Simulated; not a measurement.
Entries from a set of simulations; values are calculated unless marked as measured.

## C (R-3m, 2 atoms in the cell): the cell at rest

The structure is trigonal, space group R-3m (No. 166). Conventional cell: a = 2.458 Å, b = 2.458 Å, c = 9.810 Å, α = 90.00°, β = 90.00°, γ = 120.00°. C has 3 C at 1.42 Å nearest.

```yaml
method: DFT PBEsol+D3(BJ), scalar-relativistic, plane waves, PAW
program: unnamed code
settings_of_one_run: cutoff 420 eV, 12×12×12 k-mesh, fixed occupations
cost: 4 runs, 8.7 s in all on 4 threads of Arm Neoverse V1, shared host (the runs of this entry)
notes: The database entry behind the starting cell is an old determination (1942).
space_group_after_relaxation_within_0p01_a: R-3m
lattice_constant_a: 2.458 Å
lattice_constant_b: 2.458 Å
lattice_constant_c: 9.810 Å
volume_per_atom: 8.56 Å³
gap_on_the_k_mesh: 0.769 eV
```

The largest force component left is 0.0051 meV/Å and the pressure is 0.002 GPa, within the tolerances set. The cell now holds 8.56 Å³/atom. The relaxation keeps the symmetry of its start, so it says nothing on stability against lower symmetry.

[Logs are printed without paths, hosts, clocks, repeated set-up lines and the standing remarks that a program may print on its own settings, such as how far it seeks lower states.]

[Hosts, paths, dates, database ids (printed as entryN), source tags and the programs' standing remarks are cut or masked in the printed files.]
